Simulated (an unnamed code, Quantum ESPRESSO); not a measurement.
# Bilayer T-MoS2: surface electronic structure, part 2 of 5

Wanted: the bands by layer, the work function or ionisation potential, and valence spectra of bilayer T-MoS2.

The unnamed code and Quantum ESPRESSO 7.5; DFT, LDA, plane-wave PAW, default files, scalar-relativistic (the session's first sound run).

So far, work function, upper face (eV): step 3 (relaxation) 5.33.

## (4) Layer-resolved bands, DOS and potential

The main run: bands along the zone's path, each state's share in the top and middle regions, the DOS and the planar potential.

input.yaml

```yaml
crystal:
  lattice:
    - [3.0511119444, 0.0, 0.0]
    - [-1.5255559722, 2.6423404537, 0.0]
    - [0.0, 0.0, 24.172495]
  atoms:
    - { symbol: S, position: [0.0, 0.0, 0.6839636102] }
    - { symbol: Mo, position: [0.3333333333, 0.6666666667, 0.617571702] }
    - { symbol: S, position: [0.6666666667, 0.3333333333, 0.550661656] }
    - { symbol: S, position: [0.3333333333, 0.6666666667, 0.449338344] }
    - { symbol: Mo, position: [0.6666666667, 0.3333333333, 0.382428298] }
    - { symbol: S, position: [0.0, 0.0, 0.3160363898] }
kpoints:
  mp_grid: { grid: [12, 12, 1] }
scf:
  occupations: { method: fermi_dirac, width: 0.02 }
  n_extra_bands: 8
hamiltonian:
  xc: lda
  pseudopotentials: { kind: paw }
output:
  forces: true
  write_potential: true
  volumetric_format: []
  efg: { contact_densities: true }
  dos:
    projected: true
    de: 0.05
    e_range: [-30, 12]
    method: { smearing: { sigma: 0.12, scheme: gaussian } }
  eigenstates:
    kpoints:
      - [0.33333333, 0.33333333, 0.0]
      - [0.31666667, 0.31666667, 0.0]
      - [0.3, 0.3, 0.0]
      - [0.28333333, 0.28333333, 0.0]
      - [0.26666667, 0.26666667, 0.0]
      - [0.25, 0.25, 0.0]
      # [... 40 more points ...]
      - [0.36666667, 0.26666667, 0.0]
      - [0.35, 0.3, 0.0]
    e_range: [-8.0, 6.0]
    unfold:
      supercell_matrix: [[1, 0, 0], [0, 1, 0], [0, 0, 1]]
      layers:
        axis: 3
        edges: [0.150559, 0.415883, 0.415983, 0.584016, 0.584116, 0.84944]
```

The run is started by

```console
> dft run input.yaml --threads 8 --pin off --max-ram 14336MiB --backend cpu --events-out ev --progress --plain --runs-dir out
```

Numbers of over 12 decimals in the logs are rounded to 6 here.

What it wrote:

```text
[...]
Crystal: 6 atoms, lattice volume = 194.881 Å³
Basis set: ecut = 420 eV, 3813 PW (Γ)
Bands: 34, of which v1, the nominal top of the filled ones, is band 26 counted from 1 (25 counted from 0)
Symmetry: 12 space group operations
[...]
k-points: 19 of 144
[...]
SCF iter   1: F=—  HF=-13167.982486 eV  |F-HF|=—  |Δ(HF+E_count)|=         —  Δρ=5.29e-3  dr2=8.18e-2  ethr=1.77e-3  ⟨swp⟩=11.2  Hψ=4007  notcnv=0
[...]
SCF iter   7: F=-13167.972205 eV  HF=-13167.972205 eV  |F-HF|=8.08e-10  |Δ(HF+E_count)|=   2.46e-7  Δρ=1.73e-6  dr2=6.16e-9  ethr=1.92e-10  ⟨swp⟩=17.2  Hψ=5878  notcnv=0
SCF 1 converged in 7 iterations: F = -13167.972205 eV  dr2 = 6.16e-9
[...]
NSCF: frozen V_eff on 48 k-points
[...]
SCF converged after 7 iterations
Free energy (F): -13167.972205 eV
[...]
Internal energy: -13167.967469 eV  (E = F + TS)
E sigma→0 (E₀):  -13167.969837 eV
Entropy (-TS):   -0.004735 eV (-0.789 meV/atom)
Fermi energy:    3.546638 eV
[...]
--- Forces (eV/Å), atoms counted from 1 ---
  atom   1  S     -0.00000000     0.00000000     0.12644255
  atom   2  Mo    -0.00000000     0.00000000     0.11896756
  atom   3  S      0.00000000     0.00000000     0.01565504
  atom   4  S     -0.00000000    -0.00000000    -0.01565504
  atom   5  Mo     0.00000000    -0.00000000    -0.11896756
  atom   6  S      0.00000000    -0.00000000    -0.12644255
  max |Σ_I F_I| component: 2.89e-18 eV/Å
[...]
atom   1  S  V_zz =    -6.427702   η = 0.0000   by run symmetry: allowed
            electrostatic potential = -1628.953009 V   contact ρ = 19608.412554 e/Å³
  atom   2  Mo V_zz =    -8.913284   η = 0.0000   by run symmetry: allowed
            electrostatic potential = -6343.724063 V   contact ρ = 592712.516657 e/Å³
  atom   3  S  V_zz =    -3.444859   η = 0.0000   by run symmetry: allowed
            electrostatic potential = -1628.871541 V   contact ρ = 19609.467063 e/Å³
  atom   4  S  V_zz =    -3.444859   η = 0.0000   by run symmetry: allowed
            electrostatic potential = -1628.871541 V   contact ρ = 19609.467063 e/Å³
  atom   5  Mo V_zz =    -8.913284   η = 0.0000   by run symmetry: allowed
            electrostatic potential = -6343.724063 V   contact ρ = 592712.516657 e/Å³
  atom   6  S  V_zz =    -6.427702   η = 0.0000   by run symmetry: allowed
            electrostatic potential = -1628.953009 V   contact ρ = 19608.412554 e/Å³
--- Band table (eV; the first three rows and the last of 19) ---
  k-point 0: bands = [... 22 lower, 2.7881, 2.8148, 2.8148, 3.3644, 3.6931, 3.6931, 3.8943, 3.8943, ... 4 higher]
  k-point 1: bands = [... 22 lower, 2.3194, 2.3911, 2.4710, 3.0624, 3.9038, 4.0207, 4.1136, 4.2218, ... 4 higher]
  k-point 2: bands = [... 22 lower, 1.9059, 2.0190, 2.1100, 2.6524, 3.9036, 4.3542, 4.3693, 4.6180, ... 4 higher]
  k-point 18: bands = [... 22 lower, 0.2035, 0.2035, 3.4648, 3.9852, 3.9852, 4.3457, 4.9227, 4.9227, ... 4 higher]
```

Elapsed: 6.5 s, on 8 threads of Arm Neoverse N1, shared host; peak memory 0.75 GiB.

This step gave:

```
free energy                                    : -13167.9722 eV
energy at zero smearing                        : -13167.9698 eV
smearing term TS                               : 0.004735 eV
share of occupied states in no projected shell : 0.0115 of the occupied states in the window
DOS at the Fermi level                         : 1.895 states/eV/cell
```

A(k,E), total over k along the path and E. Zero: Fermi level.

Ten even steps from '0' (0.14 eV⁻¹) to '9' (5.31 eV⁻¹), each cell a mean:
```
332111247763235544432112222233
023543332210001232100012233310
024455310000000000001355554310
442112321000000011246754455444
321000134421112456654100012444
654222235687577643320000000135
345543232125863211000000000133
112345322235753210000000012321
000012333359786332111122233100
000000134684347777654433321000
000002344642124556654432110000
000123225422222444433455542100
223222466432113442244444553222
544446545557875576444322134445
556564342134553214234544444455
445754532222122223422332245644
245334432210001222432233333442
454346543100000134442233223354
965553211211111211243234444469
444432221011111012224311111344
011000001211011210001321123310
000000000001111000000134331000
```
Columns: k along the path (Å⁻¹) from 0 to 3.25; rows upwards: E (eV) from -7.7 to 3.24.

A(k,E), top over k along the path and E. Zero: Fermi level.

Ten even steps from '_' (0.04 eV⁻¹) to '@' (1.92 eV⁻¹), each cell a mean:
```
==----......::==**##**--::--++++========::::::::::::----====
..::==++++------::::..______..::----::____....::::--==--::..
..::++++****--..________________________..==********++--....
++++::::::--==--..______________..::::++##%%**++******++++++
==::..______::--====::..__..::==++******++::..__....--++====
****++--::::::--++**##++==++**++====--::______________..==**
====++**++--::::::..::==**==::::......________________..--==
....::--++++==::::::::==##++--::..__________________::--::..
________..::--==----++@@%%@@**----::............::::::..____
____________..--++**%%==--==%%%%####**++==--::::::..________
__________..--====**++::::::==++++****++==--::::..__________
______..::::::::++==::::----::==----==----==++++++--::..____
..::::::::::==**++==--::..::--====::::--------====++--::::..
==----====++++==++++**%%%%%%**++##++======--::....::========
**********==--==::::--++++++--::..--::--==========----==++**
====++##**++==--::::--::..::--::::--==::::----::::==++**++==
::--==::::--==--::::..______..::::::==----------------==--::
--==------****++==..__________..--++====::::--::::::::::==--
%%**==++++--....::::::......::::::..::----::::--------==++%%
::------::........__....::::..__......::----....____..::--::
__________________......__........______..::........::::..__
______________________........______________::----::..______
```
Columns: k along the path (Å⁻¹) from 0 to 3.25; rows upwards: E (eV) from -7.7 to 3.24.

A(k,E), middle over k along the path and E. Zero: Fermi level.

Ten even steps from '0' (0.05 eV⁻¹) to '9' (2.02 eV⁻¹), each cell a mean:
```
211000135553234433221111111122
001121222110001221100000111100
001112100000000000000111121100
110001110000000011112200011111
100000012321112344321000000111
222111124578777532110000000012
222322221126963110000000000012
011223211234443200000000001210
000001122234343221001222222100
000000123452124444444443320000
000012443431012434433322110000
000232224311111344432234443100
233222454221012232244344433332
543446434334443354334321133345
123353232112322113223433344321
323533431111111112311221224433
235444421100000111311112223542
575334211000000011241222223465
964342100000000000133234444359
565543321000000012235321111365
011100001210001210002421124420
000000000001111000000134432000
```
Columns: k along the path (Å⁻¹) from 0 to 3.25; rows upwards: E (eV) from -7.7 to 3.24.

Peaks of A(k,E) at the labelled points: for each region the eleven nearest the zero at most, each over 6 % of that point's highest, and the highest may be left out; weight and spread sum the levels within three half widths or 0.3 eV, so near peaks share levels. Peaks of the spectral function, the first 40 of 68 rows:

| point | weight on | E (eV) | A (1/eV) | weight near the peak | rms spread of levels (eV) |
| --- | --- | --- | --- | --- | --- |
| K | total | -5.98 | 6.674 | 6 | 0.191 |
| K | total | -4.64 | 3.714 | 2 | 0 |
| K | total | -3.92 | 3.864 | 4 | 0.286 |
| K | total | -3.36 | 3.686 | 4 | 0.286 |
| K | total | -0.06 | 2.214 | 3 | 0.245 |
| K | total | 0.44 | 3.96 | 4 | 0.314 |
| K | total | 1.38 | 3.597 | 3 | 0.272 |
| K | top | -5.96 | 2.168 | 1.69 | 0.142 |
| K | top | -4.64 | 1.258 | 0.668 | 0 |
| K | top | -3.92 | 1.76 | 1.419 | 0.263 |
| K | top | -3.36 | 0.912 | 1.419 | 0.263 |
| K | top | -0.06 | 0.806 | 1.207 | 0.234 |
| K | top | 0.44 | 1.67 | 1.587 | 0.298 |
| K | top | 1.38 | 1.558 | 1.257 | 0.265 |
| K | middle | -6.02 | 2.373 | 2.616 | 0.237 |
| K | middle | -4.64 | 1.196 | 0.663 | 0 |
| K | middle | -3.34 | 1.872 | 1.16 | 0.073 |
| K | middle | -0.08 | 0.603 | 0.586 | 0.259 |
| K | middle | 0.44 | 0.618 | 0.825 | 0.364 |
| K | middle | 0.78 | 0.57 | 0.755 | 0.389 |
| K | middle | 1.36 | 0.48 | 0.485 | 0.288 |
| Γ | total | -7.4 | 1.686 | 1 | 0 |
| Γ | total | -6.34 | 1.719 | 1 | 0 |
| Γ | total | -3.64 | 6.729 | 5 | 0.176 |
| Γ | total | -2.44 | 2.017 | 1 | 0 |
| Γ | total | -1.56 | 2.217 | 1 | 0 |
| Γ | total | -0.74 | 6.935 | 5 | 0.226 |
| Γ | total | 0.2 | 5.721 | 5 | 0.194 |
| Γ | top | -7.4 | 0.543 | 0.317 | 0 |
| Γ | top | -6.34 | 0.726 | 0.428 | 0 |
| Γ | top | -3.64 | 2.705 | 1.936 | 0.162 |
| Γ | top | -2.44 | 0.809 | 0.404 | 0 |
| Γ | top | -1.56 | 0.904 | 0.413 | 0 |
| Γ | top | -0.74 | 2.953 | 1.979 | 0.178 |
| Γ | top | 0.2 | 1.534 | 1.266 | 0.188 |
| Γ | middle | -7.4 | 0.6 | 0.366 | 0 |
| Γ | middle | -6.34 | 0.266 | 0.143 | 0 |
| Γ | middle | -4.04 | 0.844 | 1.125 | 0.208 |
| Γ | middle | -3.64 | 1.315 | 1.125 | 0.208 |
| Γ | middle | -2.44 | 0.397 | 0.191 | 0 |

The DOS has structure finer than the step of the table below, so its rows give means over 1 eV, whole bins alone (the curve runs from -17.4 to 3.02 eV). Peaks (eV: height): total -13.4: 6.24, -5.8: 6.13, -4.4: 6.42, -3.6: 6.66; S 3p -5.8: 4.22, -4.4: 3.82, -3.6: 3.42, -2.8: 4.08; Mo 4d -3.5: 2.77, 0.7: 2.66, 1.4: 3.00, 2.0: 3.34; S 3s -14.3: 1.79, -13.4: 4.66, -12.7: 3.58; Mo 5p* -4.4: 0.153, -2.8: 0.165, 2.0: 0.205, 2.7: 0.411.

* holds the states left over by the projection beside any projected weight of its own. Table of DOS by E, zero at the Fermi level; means over each step; values in states/eV/cell:

| E (eV) | total | S 3p | Mo 4d | S 3s | Mo 5p* | Mo 5s |
| --- | --- | --- | --- | --- | --- | --- |
| -16 | 0.0530 | 7.3e-4 | 4.7e-4 | 0.0298 | 1.2e-4 | 0.0218 |
| -15 | 0.708 | 0.0278 | 0.0122 | 0.426 | 0.00443 | 0.236 |
| -14 | 2.59 | 0.124 | 0.245 | 1.94 | 0.0290 | 0.245 |
| -13 | 4.33 | 0.140 | 0.587 | 3.43 | 0.0424 | 0.124 |
| -12 | 0.329 | 0.00838 | 0.0156 | 0.297 | 0.00459 | 0.00244 |
| -11 | 0 | 0 | 0 | 0 | 0 | 0 |
| -10 | 0 | 0 | 0 | 0 | 0 | 0 |
| -9 | 0 | 0 | 0 | 0 | 0 | 0 |
| -8 | 0.0852 | 0.0537 | 0.0240 | 7.0e-4 | 6.8e-4 | 0.00606 |
| -7 | 2.17 | 1.39 | 0.599 | 0.0481 | 0.0227 | 0.107 |
| -6 | 4.34 | 2.86 | 1.21 | 0.100 | 0.0817 | 0.0805 |
| -5 | 3.88 | 2.25 | 1.32 | 0.170 | 0.0792 | 0.0701 |
| -4 | 5.48 | 2.99 | 2.06 | 0.262 | 0.105 | 0.0581 |
| -3 | 4.88 | 3.09 | 1.41 | 0.214 | 0.126 | 0.0362 |
| -2 | 3.12 | 1.92 | 1.03 | 0.0816 | 0.0729 | 0.0111 |
| -1 | 3.30 | 1.61 | 1.59 | 0.0297 | 0.0696 | 0.00972 |
| 0 | 2.13 | 1.00 | 1.04 | 0.0279 | 0.0440 | 0.0153 |
| 1 | 3.67 | 1.36 | 2.18 | 0.0298 | 0.0685 | 0.0367 |
| 2 | 3.52 | 0.753 | 2.55 | 0.0310 | 0.129 | 0.0581 |

This run's widths, added to any smearing of the DOS itself: Gaussian 0.45 eV, Lorentzian 0.1 eV plus 0.05 an eV of depth. Intensity against binding energy, zero at the Fermi level; values in % of the maximum within 13 eV:

| binding energy (eV) | 21.2 eV | 150 eV | 1486.7 eV | 8047.8 eV |
| --- | --- | --- | --- | --- |
| -1 | 1.51 | 1.56 | 1.48 | 0.506 |
| 0 | 18.8 | 14.2 | 15.9 | 3.72 |
| 1 | 71.7 | 60.1 | 60.1 | 13.4 |
| 2 | 52.5 | 58.4 | 46.3 | 12.4 |
| 3 | 76.6 | 92.8 | 71.1 | 22.3 |
| 4 | 92.7 | 95.1 | 85.2 | 26.1 |
| 5 | 68.0 | 75.3 | 62.7 | 19.7 |
| 6 | 63.4 | 77.2 | 56.7 | 16.6 |
| 7 | 31.6 | 37.6 | 29.3 | 9.75 |
| 8 | 5.53 | 7.13 | 6.09 | 2.70 |
| 9 | 1.76 | 3.14 | 3.32 | 2.26 |
| 10 | 0.974 | 3.05 | 3.90 | 3.35 |
| 11 | 0.638 | 4.99 | 7.22 | 6.95 |
| 12 | - | 18.5 | 28.3 | 28.7 |
| 13 | - | 65.4 | 102 | 102 |
| 14 | - | 46.0 | 71.2 | 73.2 |
| 15 | - | 16.0 | 25.1 | 27.8 |
| 16 | - | 4.89 | 7.64 | 8.32 |
| 17 | - | 2.08 | 3.15 | 3.26 |

Maxima picked by a test of local sharpness, so broad peaks and shoulders can be missing; peaks within 0.45 eV of a curve's cut are left out. Valence peaks, by row:

| photon energy (eV) | binding energy (eV) | height (% of the maximum within 13 eV) | main shell | its share (%) |
| --- | --- | --- | --- | --- |
| 21.2 | 5.7 | 69.27 | Mo 4d | 60.52 |
| 21.2 | 3.65 | 100 | Mo 4d | 70.5 |
| 21.2 | 1.15 | 73.62 | Mo 4d | 74.78 |
| 150 | 13.25 | 68.95 | S 3s | 87.43 |
| 150 | 5.75 | 82.82 | S 3p | 79.07 |
| 150 | 3.6 | 100 | S 3p | 69.94 |
| 150 | 2.85 | 93.81 | S 3p | 78.72 |
| 150 | 1.2 | 63.79 | S 3p | 69.44 |
| 1487 | 13.25 | 107.8 | S 3s | 86.4 |
| 1487 | 5.65 | 61.68 | Mo 4d | 55.55 |
| 1487 | 3.65 | 91.33 | Mo 4d | 62.64 |
| 1487 | 1.15 | 61.53 | Mo 4d | 72.6 |
| 8048 | 13.3 | 107.2 | S 3s | 94.61 |
| 8048 | 3.65 | 27.36 | Mo 4d | 40.11 |
| 8048 | 1.1 | 13.65 | Mo 4d | 63.05 |

The planar mean, electrostatic potential oscillates, so the rows of the table below give means over windows of 1.87 Å about each position, cut where the curve ends. Its maxima inside the range that stand out by 2 % of the span (Å: eV): 8.4: -6.84, 10.1: -6.65, 12.1: 3.02, 14.0: -6.65, 15.8: -6.84. Its minima: 7.8: -9.56, 9.3: -21.1, 10.7: -9.53, 13.4: -9.53, 14.9: -21.1, 16.4: -9.56.

From the Fermi level. The planar mean, electrostatic potential by z; means over each step:

| z (Å) | planar mean, electrostatic potential (eV) |
| --- | --- |
| 0.94 | 5.33 |
| 2.81 | 5.33 |
| 4.68 | 5.31 |
| 6.54 | 1.06 |
| 8.42 | -12.0 |
| 10.29 | -10.6 |
| 12.16 | -1.28 |
| 14.03 | -11.5 |
| 15.90 | -11.1 |
| 17.77 | 2.06 |
| 19.64 | 5.32 |
| 21.50 | 5.33 |
| 23.38 | 5.33 |

Shapes are the site's partial DOS without matrix elements, which overweights lines from ligand s bands. Intensity against emission energy less the core level's binding energy, zero at the Fermi level; read off at these points; values in % of the unpolarised maximum:

| emission energy less the core level's binding energy (eV) | S K-beta | S K-beta, E along x | S K-beta, E along y | S K-beta, E along z | S L2,3 | Mo L-beta2 |
| --- | --- | --- | --- | --- | --- | --- |
| -17.00 | 0.718 | 0.722 | 0.722 | 0.710 | 2.65 | 3.12 |
| -16.50 | 0.858 | 0.867 | 0.867 | 0.838 | 3.91 | 3.79 |
| -16.00 | 1.08 | 1.11 | 1.11 | 1.04 | 6.68 | 4.74 |
| -15.50 | 1.48 | 1.53 | 1.53 | 1.37 | 12.7 | 6.15 |
| -15.00 | 2.10 | 2.22 | 2.22 | 1.87 | 22.8 | 8.24 |
| -14.50 | 2.98 | 3.18 | 3.18 | 2.56 | 39.2 | 11.2 |
| -14.00 | 3.96 | 4.21 | 4.21 | 3.47 | 66.2 | 14.8 |
| -13.50 | 4.58 | 4.65 | 4.65 | 4.42 | 95.3 | 17.4 |
| -13.00 | 4.31 | 4.15 | 4.15 | 4.64 | 95.6 | 17.5 |
| -12.50 | 3.44 | 3.21 | 3.21 | 3.91 | 65.5 | 15.1 |
| -12.00 | 2.67 | 2.53 | 2.53 | 2.94 | 26.5 | 12.2 |
| -11.50 | 2.39 | 2.33 | 2.33 | 2.50 | 10.9 | 10.1 |
| -11.00 | 2.47 | 2.45 | 2.45 | 2.50 | 5.98 | 9.09 |
| -10.50 | 2.79 | 2.80 | 2.80 | 2.77 | 3.86 | 8.96 |
| -10.00 | 3.34 | 3.38 | 3.38 | 3.26 | 2.73 | 9.56 |
| -9.50 | 4.22 | 4.30 | 4.30 | 4.05 | 2.06 | 10.9 |
| -9.00 | 5.67 | 5.85 | 5.85 | 5.31 | 1.64 | 13.2 |
| -8.50 | 8.38 | 8.79 | 8.79 | 7.57 | 1.38 | 17.0 |
| -8.00 | 14.4 | 15.4 | 15.4 | 12.3 | 1.29 | 23.1 |
| -7.50 | 27.4 | 29.5 | 29.5 | 23.2 | 1.67 | 32.1 |
| -7.00 | 47.2 | 49.4 | 49.4 | 42.7 | 2.60 | 43.6 |
| -6.50 | 68.5 | 71.0 | 71.0 | 63.5 | 3.57 | 55.9 |
| -6.00 | 83.1 | 88.3 | 88.3 | 72.8 | 4.45 | 67.2 |
| -5.50 | 86.3 | 86.9 | 86.9 | 85.0 | 5.12 | 76.9 |
| -5.00 | 85.3 | 79.7 | 79.7 | 96.6 | 6.96 | 85.6 |
| -4.50 | 91.7 | 85.1 | 85.1 | 105 | 9.31 | 93.8 |
| -4.00 | 96.8 | 93.7 | 93.7 | 103 | 9.76 | 99.4 |
| -3.68 | 99.0 | 95.7 | 95.7 | 106 | 9.99 | 99.8 |
| -3.50 | 99.6 | 94.0 | 94.0 | 111 | 9.75 | 98.6 |
| -3.08 | 100.0 | 85.5 | 85.5 | 129 | 8.82 | 93.1 |
| -3.00 | 99.9 | 84.0 | 84.0 | 132 | 8.71 | 91.8 |
| -2.78 | 98.3 | 80.3 | 80.3 | 134 | 8.28 | 88.3 |
| -2.50 | 91.3 | 74.7 | 74.7 | 124 | 7.13 | 84.3 |
| -2.00 | 72.4 | 64.4 | 64.4 | 88.4 | 3.44 | 79.6 |
| -1.50 | 64.0 | 64.6 | 64.6 | 62.6 | 1.59 | 77.6 |
| -1.00 | 55.3 | 57.1 | 57.1 | 51.6 | 1.53 | 72.7 |
| -0.50 | 37.6 | 37.0 | 37.0 | 38.1 | 1.38 | 60.4 |
| 0.00 | 19.5 | 18.7 | 18.7 | 19.6 | 0.564 | 43.6 |
| 0.50 | 9.10 | 8.63 | 8.63 | 9.30 | 0.247 | 29.1 |
| 1.00 | 5.41 | 5.16 | 5.16 | 5.70 | 0.204 | 19.6 |

Sums over each group's atoms; left-over states aren't shared out by site. Site centres, by row:

| group | element | shell | occupied states | centre of occupied part (eV) | centre up to the window's top (eV) |
| --- | --- | --- | --- | --- | --- |
| layer 1 | S | 3s | 1.754 | -12.19 | -11.84 |
| layer 1 | S | 3p | 4.202 | -4.023 | -3.006 |
| layer 2 | Mo | 5s | 0.5055 | -10.84 | -9.462 |
| layer 2 | Mo | 4d | 5.255 | -4.358 | -2.08 |
| layer 3 | S | 3s | 1.762 | -12.18 | -11.85 |
| layer 3 | S | 3p | 4.188 | -4.228 | -3.217 |
| other layers | S | 3s | 3.517 | -12.19 | -11.84 |
| other layers | S | 3p | 8.39 | -4.125 | -3.111 |
| other layers | Mo | 5s | 0.5055 | -10.84 | -9.462 |
| other layers | Mo | 4d | 5.255 | -4.358 | -2.08 |

Shapes are the site's partial DOS without matrix elements, which overweights lines from ligand s bands. Emission peaks, by row:

| line | energy (eV) | height (%) |
| --- | --- | --- |
| S K-beta | -5.65 | 86.79 |
| S K-beta | -3.1 | 100 |
| S K-beta, E along x | -5.8 | 90.8 |
| S K-beta, E along x | -3.7 | 95.76 |
| S K-beta, E along x | -1.5 | 64.62 |
| S K-beta, E along y | -5.8 | 90.8 |
| S K-beta, E along y | -3.7 | 95.76 |
| S K-beta, E along y | -1.5 | 64.62 |
| S K-beta, E along z | -4.4 | 105.4 |
| S K-beta, E along z | -2.8 | 134.5 |
| S L2,3 | -13.25 | 100 |
| Mo L-beta2 | -13.25 | 17.84 |
| Mo L-beta2 | -3.8 | 100 |

Recipe: projected DOS times atomic cross section and asymmetry factor (unpolarised light, 90° from the beam), occupied states only, Fermi edge at 300 K, a Lorentzian width of 0.1 eV growing by 0.05 eV per eV of binding energy, and a resolution of 0.45 eV. Each atom is damped by exp[−depth/(λ cos θ)], θ = 30° from the normal, λ from the universal curve. Curves are cut 10 eV under the photon energy, above any shell that the free atom's threshold puts out of reach, or at the lower edge of the window: 11.2 eV at 21.2 eV, 17.4 eV at 150 eV, 17.4 eV at 1486.7 eV and 17.4 eV at 8047.8 eV. A star in tables and legends marks shells that hold the states left over by the projection (1.1 % of the filled ones), a stand-in for orbitals that the files don't project on. Matrix elements of the solid and inelastic losses aren't modelled, nor non-dipole terms, which matter above 3 keV.

Share of each shell in the spectrum's area (%), by photon energy:

| shell | 21.2 eV | 150 eV | 1486.7 eV | 8047.8 eV |
| --- | --- | --- | --- | --- |
| S 3s | 0.0 | 24.3 | 37.3 | 72.8 |
| S 3p | 33.5 | 57.7 | 19.8 | 7.2 |
| Mo 5s | 0.0 | 0.4 | 1.2 | 5.3 |
| Mo 4d | 66.4 | 17.6 | 41.5 | 14.2 |

Cross sections used, in Mb an electron:

| shell | 21.2 eV | 150 eV | 1486.7 eV | 8047.8 eV |
| --- | --- | --- | --- | --- |
| S 3s | - | 0.067 | 9.8e-4 | 1.5e-5 |
| S 3p | 1.1 | 0.071 | 2.5e-4 | 8.4e-7 |
| Mo 5s | 0.022 | 0.0084 | 2.2e-4 | 7.6e-6 |
| Mo 4d | 5.0 | 0.047 | 8.4e-4 | 2.5e-6 |

(Continued in part 3 of 5.)

[Logs are printed without paths, hosts, clocks, repeated set-up lines and the standing remarks that a program may print on its own settings, such as how far it seeks lower states.]

[Hosts, paths, dates, database ids (printed as entryN), source tags and the programs' standing remarks are cut or masked in the printed files.]

[Maps of the electrostatic potential energy from the unnamed code leave out the sawtooth potential of an applied field or a dipole correction, so their vacuum need not be flat; work functions include it.]
